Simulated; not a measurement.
# The vacancy V_Cl in KCl (Fm-3m) at charge 0

Aim: the structure, spin and electronic states of V_Cl in KCl (Fm-3m) with charge 0. The model is a cell of 54 host atoms with 1 Cl taken out.

Calculated with an electronic-structure code; plane-wave PAW DFT, PBEsol; relaxation and single points of a defect supercell.

### 1. The starting structure

The cell holds 53 atoms: 27 K and 26 Cl. Cell: a = 13.243 Å, b = 13.243 Å, c = 13.243 Å, α = 60.0°, β = 60.0°, γ = 60.0°. It derives from KCl (space group Fm-3m). Nearest the centre at fractional (0.500, 0.500, 0.500): K46 at 3.12 Å, K50 at 3.12 Å, K34 at 3.12 Å, K28 at 3.12 Å, K44 at 3.12 Å, K32 at 3.12 Å, Cl16 at 4.41 Å, Cl10 at 4.41 Å.

As a file:

```xyz
53
Lattice="0.0000 9.3644 9.3644 9.3644 0.0000 9.3644 9.3644 9.3644 0.0000" Properties=species:S:1:pos:R:3 pbc="T T T"
K     0.0000    0.0000    0.0000
Cl    3.1215    3.1215    3.1215
K     3.1215    3.1215    0.0000
Cl    6.2430    6.2430    3.1215
K     6.2430    6.2430    0.0000
Cl    9.3644    9.3644    3.1215
K     3.1215    0.0000    3.1215
Cl    6.2430    3.1215    6.2430
K     6.2430    3.1215    3.1215
Cl    9.3644    6.2430    6.2430
K     9.3644    6.2430    3.1215
Cl   12.4859    9.3644    6.2430
K     6.2430    0.0000    6.2430
Cl    9.3644    3.1215    9.3644
K     9.3644    3.1215    6.2430
Cl   12.4859    6.2430    9.3644
K    12.4859    6.2430    6.2430
Cl   15.6074    9.3644    9.3644
K     0.0000    3.1215    3.1215
Cl    3.1215    6.2430    6.2430
K     3.1215    6.2430    3.1215
Cl    6.2430    9.3644    6.2430
K     6.2430    9.3644    3.1215
Cl    9.3644   12.4859    6.2430
K     3.1215    3.1215    6.2430
Cl    6.2430    6.2430    9.3644
K     6.2430    6.2430    6.2430
K     9.3644    9.3644    6.2430
Cl   12.4859   12.4859    9.3644
K     6.2430    3.1215    9.3644
Cl    9.3644    6.2430   12.4859
K     9.3644    6.2430    9.3644
Cl   12.4859    9.3644   12.4859
K    12.4859    9.3644    9.3644
Cl   15.6074   12.4859   12.4859
K     0.0000    6.2430    6.2430
Cl    3.1215    9.3644    9.3644
K     3.1215    9.3644    6.2430
Cl    6.2430   12.4859    9.3644
K     6.2430   12.4859    6.2430
Cl    9.3644   15.6074    9.3644
K     3.1215    6.2430    9.3644
Cl    6.2430    9.3644   12.4859
K     6.2430    9.3644    9.3644
Cl    9.3644   12.4859   12.4859
K     9.3644   12.4859    9.3644
Cl   12.4859   15.6074   12.4859
K     6.2430    6.2430   12.4859
Cl    9.3644    9.3644   15.6074
K     9.3644    9.3644   12.4859
Cl   12.4859   12.4859   15.6074
K    12.4859   12.4859   12.4859
Cl   15.6074   15.6074   15.6074
```

The host's dielectric constants go in as inputs: 2.38 for the electrons alone, 5.25 with the ions, from a response run on this crystal (DFPT, PBEsol) at that run's own cell.

The cell's shortest repeat is 13.2 Å.

Spin is on, and the cell's moment is fixed at 1 μB.

### 2. Relaxing the atoms, PBEsol

Each atom starts 0.05 Å or so off its site in a random direction: a symmetric start keeps its symmetry, and would miss off-centre moves and Jahn–Teller distortions. Forces are taken at one point at (¼, ¼, ¼). The electron count is odd, so at least one spin is unpaired; this run locks the moment at 1 μB.

q0_M1.relax/input.yaml reads:

```yaml
crystal:
  lattice:
    - [0.0, 3.12148172, 3.12148172]
    - [3.12148172, 0.0, 3.12148172]
    - [3.12148172, 3.12148172, 0.0]
  atoms:
    - { symbol: K, position: [0.0, 0.0, 0.0] }
    - { symbol: Cl, position: [0.5, 0.5, 0.5] }
  supercell: [3, 3, 3]
  defects: [{ vacancy: 27 }]
basis:
  ecutwfc: 420
  xc_grid: 2
hamiltonian:
  xc: pbesol
kpoints:
  mp_grid: { grid: [1, 1, 1], shift: [0.25, 0.25, 0.25] }
magnetization:
  spin_polarized: true
  initial_magnetization: 1
  spin_locking: { lock_magnetization: hard }
scf:
  occupations: { method: fixed }
  max_iter: 60
output:
  forces: true
  charged_corrections: { epsilon: 2.38, static_epsilon: 5.25 }
relax:
  f_tol: 0.02
  max_steps: 80
  random_displacement: { amplitude: 0.05, seed: 5287 }
checkpoint:
  write: "../q0_M1.relax.run"
  compress: false
  write_wavefunctions: true
  write_every: 100000
```

The run is started by

```
$ dft run input.yaml --threads 4 --pin off --max-ram 14131MiB --backend cpu --events-out ev --progress --plain --runs-dir out
```

Numbers of over 12 decimals in the logs are rounded to 6 here.

The program printed:

```text
[... repeated set-up lines and file paths are left out, and long positions are rounded to six places ...]
Engine: dft, aarch64-unknown-linux-gnu
Pseudopotentials: kind: paw
Pseudopotential: K, paw, valence charge 9, recommended cutoff 420 eV (normal), K.paw
Pseudopotential: Cl, paw, valence charge 7, recommended cutoff 420 eV (normal), Cl.paw
Functional definition: PBEsol
  exchange = pbesol_x
  correlation = pbesol_c
Crystal: 53 atoms, lattice volume = 1642.389 Å³
Basis set: ecut = 420 eV, 32143 PW (Γ), exchange–correlation on 180×180×180 points (8 copies of the dense FFT grid, shifted against one another)
Bands: 266, of which v1, the nominal top of the filled ones, is band 213 counted from 1 (212 counted from 0)
Symmetry: 1 space group operations
k-points: 1
Non-local potential: K, projectors of the file, l = 0: 3, l = 1: 2, l = 2: 2
Non-local potential: Cl, projectors of the file, l = 0: 2, l = 1: 2, l = 2: 2
PAW form: soft (Blöchl's): semilocal exchange-correlation on the pseudo side does not see the compensation charge
PAW frozen core: K, regenerated for the run's functional, and the local potential with it (the file was generated under x = pbe(κ = 0.804, μ = 0.219515), c = pbe(β = 0.066725))
PAW frozen core: Cl, regenerated for the run's functional, and the local potential with it (the file was generated under x = pbe(κ = 0.804, μ = 0.219515), c = pbe(β = 0.066725))
PAW one-centre angular grid: K, 110 points (default); XC on 64 Gauss nodes
PAW one-centre angular grid: Cl, 110 points (default); XC on 64 Gauss nodes
Initial density: superposition of atomic densities (chi_scale 0.1, normalization cell, long waves kept (reshape's long-wave potential 0.26 eV rms))
Starting moments: Σ|m| = 1 μB on 53 of 53 sites
Initial wavefunctions: pseudopotential atomic-orbital guess
Functional: x = pbesol(κ = 0.804, μ = 0.123457), c = pbesol(β = 0.046)
SCF iter   1: F=—  HF=-68638.880018 eV  |F-HF|=—  |Δ(HF+E_count)|=         —  Δρ=2.40e-2 (↑2.37e-2 ↓2.40e-2)  dr2=6.22e1  dr2_m=2.97e-2  M=1.000 μB ∫|m|=1.023 μB  β_m=0.30  ethr=3.10e-3  ⟨swp⟩=7.0  Hψ=1540  notcnv=0  defer=102
preconditioner: auto → Resta (q_TF=auto, 2.178 Å⁻¹)  ε∞=2.5  [insulator: Δε(μ)=1.862 eV  Ē_g=14.429 eV  n_scr=282 (ndim 8)  ℏωp=17.6 eV  f_vac=0.000  ε∞_Penn≈2.5]
spin=Collinear: Resta preconditioning applied to the charge; magnetization (m = ρ↑ − ρ↓) channel mixes plain (no charge-response kernel on spin).
SCF iter   2: F=—  HF=-68622.128256 eV  |F-HF|=—  |Δ(HF+E_count)|=    1.68e1  Δρ=1.25e-2 (↑1.22e-2 ↓1.25e-2)  dr2=1.88e1  dr2_m=1.56e-2  M=1.000 μB ∫|m|=1.014 μB  β_m=0.47  ethr=3.10e-3  ⟨swp⟩=2.5  Hψ=945  notcnv=0  defer=101
SCF iter   3: F=—  HF=-68614.748650 eV  |F-HF|=—  |Δ(HF+E_count)|=    7.38e0  Δρ=3.23e-3 (↑3.16e-3 ↓3.23e-3)  dr2=1.11e0  dr2_m=1.16e-3  M=1.000 μB ∫|m|=1.031 μB  β_m=0.71  ethr=3.10e-3  ⟨swp⟩=2.5  Hψ=1222  notcnv=0  defer=100
SCF iter   4: F=—  HF=-68614.678557 eV  |F-HF|=—  |Δ(HF+E_count)|=   7.01e-2  Δρ=1.05e-3 (↑9.44e-4 ↓1.05e-3)  dr2=9.60e-2  dr2_m=8.15e-5  M=1.000 μB ∫|m|=1.014 μB  β_m=0.75  ethr=2.60e-4  ⟨swp⟩=3.5  Hψ=829  notcnv=0  defer=103
SCF iter   5: F=—  HF=-68614.713281 eV  |F-HF|=—  |Δ(HF+E_count)|=   3.47e-2  Δρ=2.51e-4 (↑2.31e-4 ↓2.51e-4)  dr2=6.11e-3  dr2_m=1.92e-5  M=1.000 μB ∫|m|=1.014 μB  β_m=0.88  ethr=2.26e-5  ⟨swp⟩=5.5  Hψ=809  notcnv=0  defer=103
SCF iter   6: F=—  HF=-68614.719274 eV  |F-HF|=—  |Δ(HF+E_count)|=   5.99e-3  Δρ=5.64e-5 (↑5.64e-5 ↓5.53e-5)  dr2=2.02e-4  dr2_m=2.04e-7  M=1.000 μB ∫|m|=1.014 μB  β_m=0.87  ethr=1.44e-6  ⟨swp⟩=3.5  Hψ=930  notcnv=0  defer=103
SCF iter   7: F=—  HF=-68614.719354 eV  |F-HF|=—  |Δ(HF+E_count)|=   7.98e-5  Δρ=1.94e-5 (↑1.67e-5 ↓1.94e-5)  dr2=2.86e-5  dr2_m=1.09e-7  M=1.000 μB ∫|m|=1.014 μB  β_m=0.89  ethr=4.74e-8  ⟨swp⟩=2.5  Hψ=853  notcnv=0  defer=103
SCF iter   8: F=-68614.719354 eV  HF=-68614.719356 eV  |F-HF|=1.18e-6  |Δ(HF+E_count)|=   1.69e-6  Δρ=3.23e-6 (↑2.89e-6 ↓3.23e-6)  dr2=6.08e-7  dr2_m=1.32e-8  M=1.000 μB ∫|m|=1.014 μB  ethr=2.35e-9  ⟨swp⟩=3.5  Hψ=1337  notcnv=0
SCF 1 converged in 8 iterations: F = -68614.719354 eV  dr2 = 6.08e-7
  greatest PAW one-centre occupation: 0.987 electrons in one spin orbital (limit 2), on the K atom at site 45 (counted from 0), in its partial waves of l = 0
relax step   1: F+E_penalty+E_count = -68614.71935436 eV  Δ(F+E_penalty+E_count) = +0.000e0 eV  max|allowed force component| = 1.414e-1 eV/Å  Δτ_max = 0.0000 Å  (8 SCF iters, dr2 threshold 1.00e-5 eV, accepted)
[... the SCF cycles and remarks between the steps are left out from here to the last step ...]
relax step   2: F+E_penalty+E_count = -68614.81792625 eV  Δ(F+E_penalty+E_count) = -9.857e-2 eV  max|allowed force component| = 6.307e-2 eV/Å  Δτ_max = 0.0969 Å  (6 SCF iters, dr2 threshold 1.25e-6 eV, accepted)
SCF iter   1: F=—  HF=-68614.847990 eV  |F-HF|=—  |Δ(HF+E_count)|=         —  Δρ=5.44e-4 (↑5.40e-4 ↓5.44e-4)  dr2=2.43e-2  dr2_m=1.30e-5  M=1.000 μB ∫|m|=1.016 μB  β_m=0.30  ethr=1.51e-4  ⟨swp⟩=5.0  Hψ=1054  notcnv=0  defer=103
SCF iter   2: F=—  HF=-68614.843208 eV  |F-HF|=—  |Δ(HF+E_count)|=   4.78e-3  Δρ=3.40e-4 (↑3.38e-4 ↓3.40e-4)  dr2=9.81e-3  dr2_m=5.84e-6  M=1.000 μB ∫|m|=1.015 μB  β_m=0.55  ethr=5.72e-6  ⟨swp⟩=2.0  Hψ=571  notcnv=0  defer=103
SCF iter   3: F=—  HF=-68614.840547 eV  |F-HF|=—  |Δ(HF+E_count)|=   2.66e-3  Δρ=9.30e-5 (↑9.30e-5 ↓9.01e-5)  dr2=3.31e-4  dr2_m=2.27e-7  M=1.000 μB ∫|m|=1.015 μB  β_m=0.75  ethr=2.31e-6  ⟨swp⟩=2.0  Hψ=757  notcnv=0  defer=103
SCF iter   4: F=—  HF=-68614.840533 eV  |F-HF|=—  |Δ(HF+E_count)|=   1.43e-5  Δρ=3.37e-5 (↑3.29e-5 ↓3.37e-5)  dr2=1.17e-4  dr2_m=2.70e-8  M=1.000 μB ∫|m|=1.015 μB  β_m=0.69  ethr=7.79e-8  ⟨swp⟩=2.0  Hψ=861  notcnv=0  defer=103
SCF iter   5: F=—  HF=-68614.840509 eV  |F-HF|=—  |Δ(HF+E_count)|=   2.38e-5  Δρ=1.28e-5 (↑1.28e-5 ↓1.28e-5)  dr2=1.37e-5  dr2_m=1.42e-9  M=1.000 μB ∫|m|=1.015 μB  β_m=0.85  ethr=2.74e-8  ⟨swp⟩=2.0  Hψ=755  notcnv=0  defer=102
SCF iter   6: F=—  HF=-68614.837570 eV  |F-HF|=—  |Δ(HF+E_count)|=   2.94e-3  Δρ=2.28e-6 (↑2.23e-6 ↓2.28e-6)  dr2=3.58e-7  dr2_m=3.26e-10  M=1.000 μB ∫|m|=1.015 μB  β_m=0.91  ethr=3.22e-9  ⟨swp⟩=2.0  Hψ=857  notcnv=0  defer=102
SCF iter   7: F=-68614.837570 eV  HF=-68614.837570 eV  |F-HF|=1.56e-8  |Δ(HF+E_count)|=   5.84e-8  Δρ=6.51e-7 (↑6.43e-7 ↓6.51e-7)  dr2=3.96e-8  dr2_m=1.35e-11  M=1.000 μB ∫|m|=1.015 μB  ethr=2.35e-11  ⟨swp⟩=3.5  Hψ=1387  notcnv=0
SCF 3 converged in 7 iterations: F = -68614.837570 eV  dr2 = 3.96e-8
relax step   3: F+E_penalty+E_count = -68614.83756980 eV  Δ(F+E_penalty+E_count) = -1.964e-2 eV  max|allowed force component| = 3.925e-3 eV/Å  Δτ_max = 0.0406 Å  (7 SCF iters, accepted)
NSCF: frozen V_eff on 1 k-points
the search or the solves at the SCF's close may have found levels that the self-consistency loop had missed (the run counts none). By its estimate they hold under 1e-12 electrons; where the run keeps them, the occupations were computed again with them
the band table was solved once a step of the walk had ended and its energy, with any forces and stress, was formed, with the checks that follow a solve (2615 applications of the Hamiltonian). They found nothing against the state; [...]
SCF converged after 7 iterations
Stability checked in part: among states of this total moment the steps that led to this state did not find it unstable. No probe was made; neither looks for a lower state of another moment (fixed_total_moment; see scf.lower_state_search)
Magnetization: 1.0000 μB (213.0000 up, 212.0000 down)
Absolute magnetization: 1.0162 μB (∫|ρ↑−ρ↓|, with the PAW one-centre terms)
Spin contamination: 0.0003 ħ² per cell (⟨S²⟩ above its minimum at these occupations)
Per-site moments (μB) at R_I (Å): [(0.000703564, 1.283139), (0.000146198, 1.286344), (0.000756981, 1.286999), [... 50 left out ...]
Free energy (F): -68614.837570 eV
Harris-Foulkes:  -68614.837570 eV  (|F-HF|=1.56e-8)
Internal energy: -68614.837570 eV  (E = F + TS)
E sigma→0 (E₀):  -68614.837570 eV
Fermi energy:    5.087818 (↑ 5.087818, ↓ 0.799227) eV
--- Per-component energies (eV) ---
  E_band       = -3507.415823
  E_kinetic    = 11055.052837
  E_local      = -22518.816835  (includes V_loc(G=0)·N_el)
  E_nonlocal   = 1116.924757
  E_hartree    = 7578.282120
  E_xc         = -6373.510022
  E_vxc        = -7593.297988  (∫ρ·V_xc dr)
  E_paw        = -37256.306935  (= ΣΔE_a)
  E_vpaw       = -723.842617  (= ΣTr[D̂ρ^β])
  E_aug_tail   = 0.002347  (compensation charges beyond the density's cutoff)
  E_ewald      = -22221.417972
  E_core_change = 4.952134  (= ΣΔE_core)
  E_smearing   = -0.000000  (= −TS)
  E_closure    = 0.000000  (closes the sum)
  Σ components = -68614.837570   (vs F -68614.837570, Δ=0.00e0)
--- Forces (eV/Å), atoms counted from 1 ---
  atom   1  K      0.00012312     0.00142635     0.00186679
  atom   2  Cl     0.00185011    -0.00055091    -0.00052337
  [... 9 atoms left out ...]
  atom  12  Cl     0.00157801    -0.00017337    -0.00085846
  [... 3 atoms left out ...]
  atom  16  Cl     0.00201959    -0.00054303     0.00108577
  [... 11 atoms left out ...]
  atom  28  K     -0.00141524     0.00042396    -0.00021200
  atom  29  Cl    -0.00363609     0.00005835     0.00116830
  [... 1 atom left out ...]
  atom  31  Cl    -0.00170188     0.00071218     0.00048277
  atom  32  K     -0.00214128     0.00174423    -0.00212942
  [... 1 atom left out ...]
  atom  34  K      0.00119636     0.00028684    -0.00091048
  [... 9 atoms left out ...]
  atom  44  K      0.00010152     0.00089208     0.00113378
  [... 1 atom left out ...]
  atom  46  K      0.00172280    -0.00023377    -0.00220587
  [... 3 atoms left out ...]
  atom  50  K      0.00200289     0.00018347     0.00133900
  [... 3 atoms left out ...]
  max |Σ_I F_I| component: 8.44e-5 eV/Å
--- Band table (eV) ---
  k-point 0 ↑: bands = ["-26.2228", "-26.2199", "-26.2193", "-26.2192", [... 258 left out ...] "9.2433", "9.2580", "9.2582", "9.4858"]
  k-point 0 ↓: bands = ["-26.2109", "-26.2081", "-26.2076", "-26.2074", [... 258 left out ...] "9.2764", "9.3067", "9.3069", "9.5335"]
--- Relaxed structure (3 steps of the walk, 3 accepted, 0 SCFs on fresh bases) ---
  F+E_penalty+E_count = -68614.83756980 eV   max|allowed force component| = 3.925e-3 eV/Å
  atoms:
    - { symbol: K, position: [-0.000791, 0.000111, 0.000747] }
    - { symbol: Cl, position: [0.166253, 0.166669, 0.167139] }
    [... 9 atoms left out ...]
    - { symbol: Cl, position: [0.166291, 0.500148, 0.833797] }
    [... 3 atoms left out ...]
    - { symbol: Cl, position: [0.166206, 0.833298, 0.500622] }
    [... 11 atoms left out ...]
    - { symbol: K, position: [0.330473, 0.331237, 0.669533] }
    - { symbol: Cl, position: [0.499306, 0.500264, 0.834137] }
    [... 1 atom left out ...]
    - { symbol: Cl, position: [0.499331, 0.833477, 0.167386] }
    - { symbol: K, position: [0.330395, 0.669210, 0.331644] }
    [... 1 atom left out ...]
    - { symbol: K, position: [0.330649, 0.669087, 0.669497] }
    [... 9 atoms left out ...]
    - { symbol: K, position: [0.668309, 0.331239, 0.331699] }
    [... 1 atom left out ...]
    - { symbol: K, position: [0.668559, 0.331284, 0.669441] }
    [... 3 atoms left out ...]
    - { symbol: K, position: [0.668388, 0.668872, 0.331769] }
    [... 3 atoms left out ...]
```

The job ended after 2.3 min (4 threads of Arm Neoverse V1, shared host; peak memory 4.4 GiB; 9 min of CPU time).

The steps of the relaxation:

```csv
step,energy less that of the first step (eV),largest force component (eV/Å)
1,0.0000,0.1414
2,-0.0986,0.0631
3,-0.1182,0.0039
```

The atoms that moved most (Å, from the sites as typed, ahead of the random displacement, the mean shift of all atoms taken out):

```csv
atom,dx,dy,dz,length
K32,0.001,-0.044,0.000,0.044
K46,0.000,0.043,0.002,0.043
K28,0.000,-0.001,-0.043,0.043
K44,-0.042,-0.001,0.000,0.042
K34,0.042,0.000,0.001,0.042
K50,-0.001,0.000,0.041,0.041
Cl6,0.001,0.000,-0.012,0.012
Cl14,0.000,-0.011,-0.001,0.011
```

The largest force component ends at 0.0039 eV/Å, within the tolerance of 0.02 eV/Å. The energy fell by 0.12 eV, counted from the randomly displaced start.

The atoms nearest to the centre after the run:

```csv
atom,distance (Å)
K44,3.156
K50,3.158
K32,3.165
K46,3.165
K28,3.168
K34,3.171
Cl26,4.407
Cl43,4.409
Cl39,4.410
Cl31,4.411
Cl22,4.412
Cl45,4.412
Cl24,4.415
Cl33,4.416
Cl10,4.416
Cl16,4.417
```

(Part 1 of 2 ends here.)

[Logs are printed without paths, hosts, clocks, repeated set-up lines and the standing remarks that a program may print on its own settings, such as how far it seeks lower states.]

[Hosts, paths, dates, database ids (printed as entryN), source tags and the programs' standing remarks are cut or masked in the printed files.]

[A defect's name tells the site on which it was built; relaxed atoms can leave that site.]

[For some hosts the program warned that the k-mesh of the response run may be too coarse for force constants and the static dielectric constant; such warnings are not shown here.]
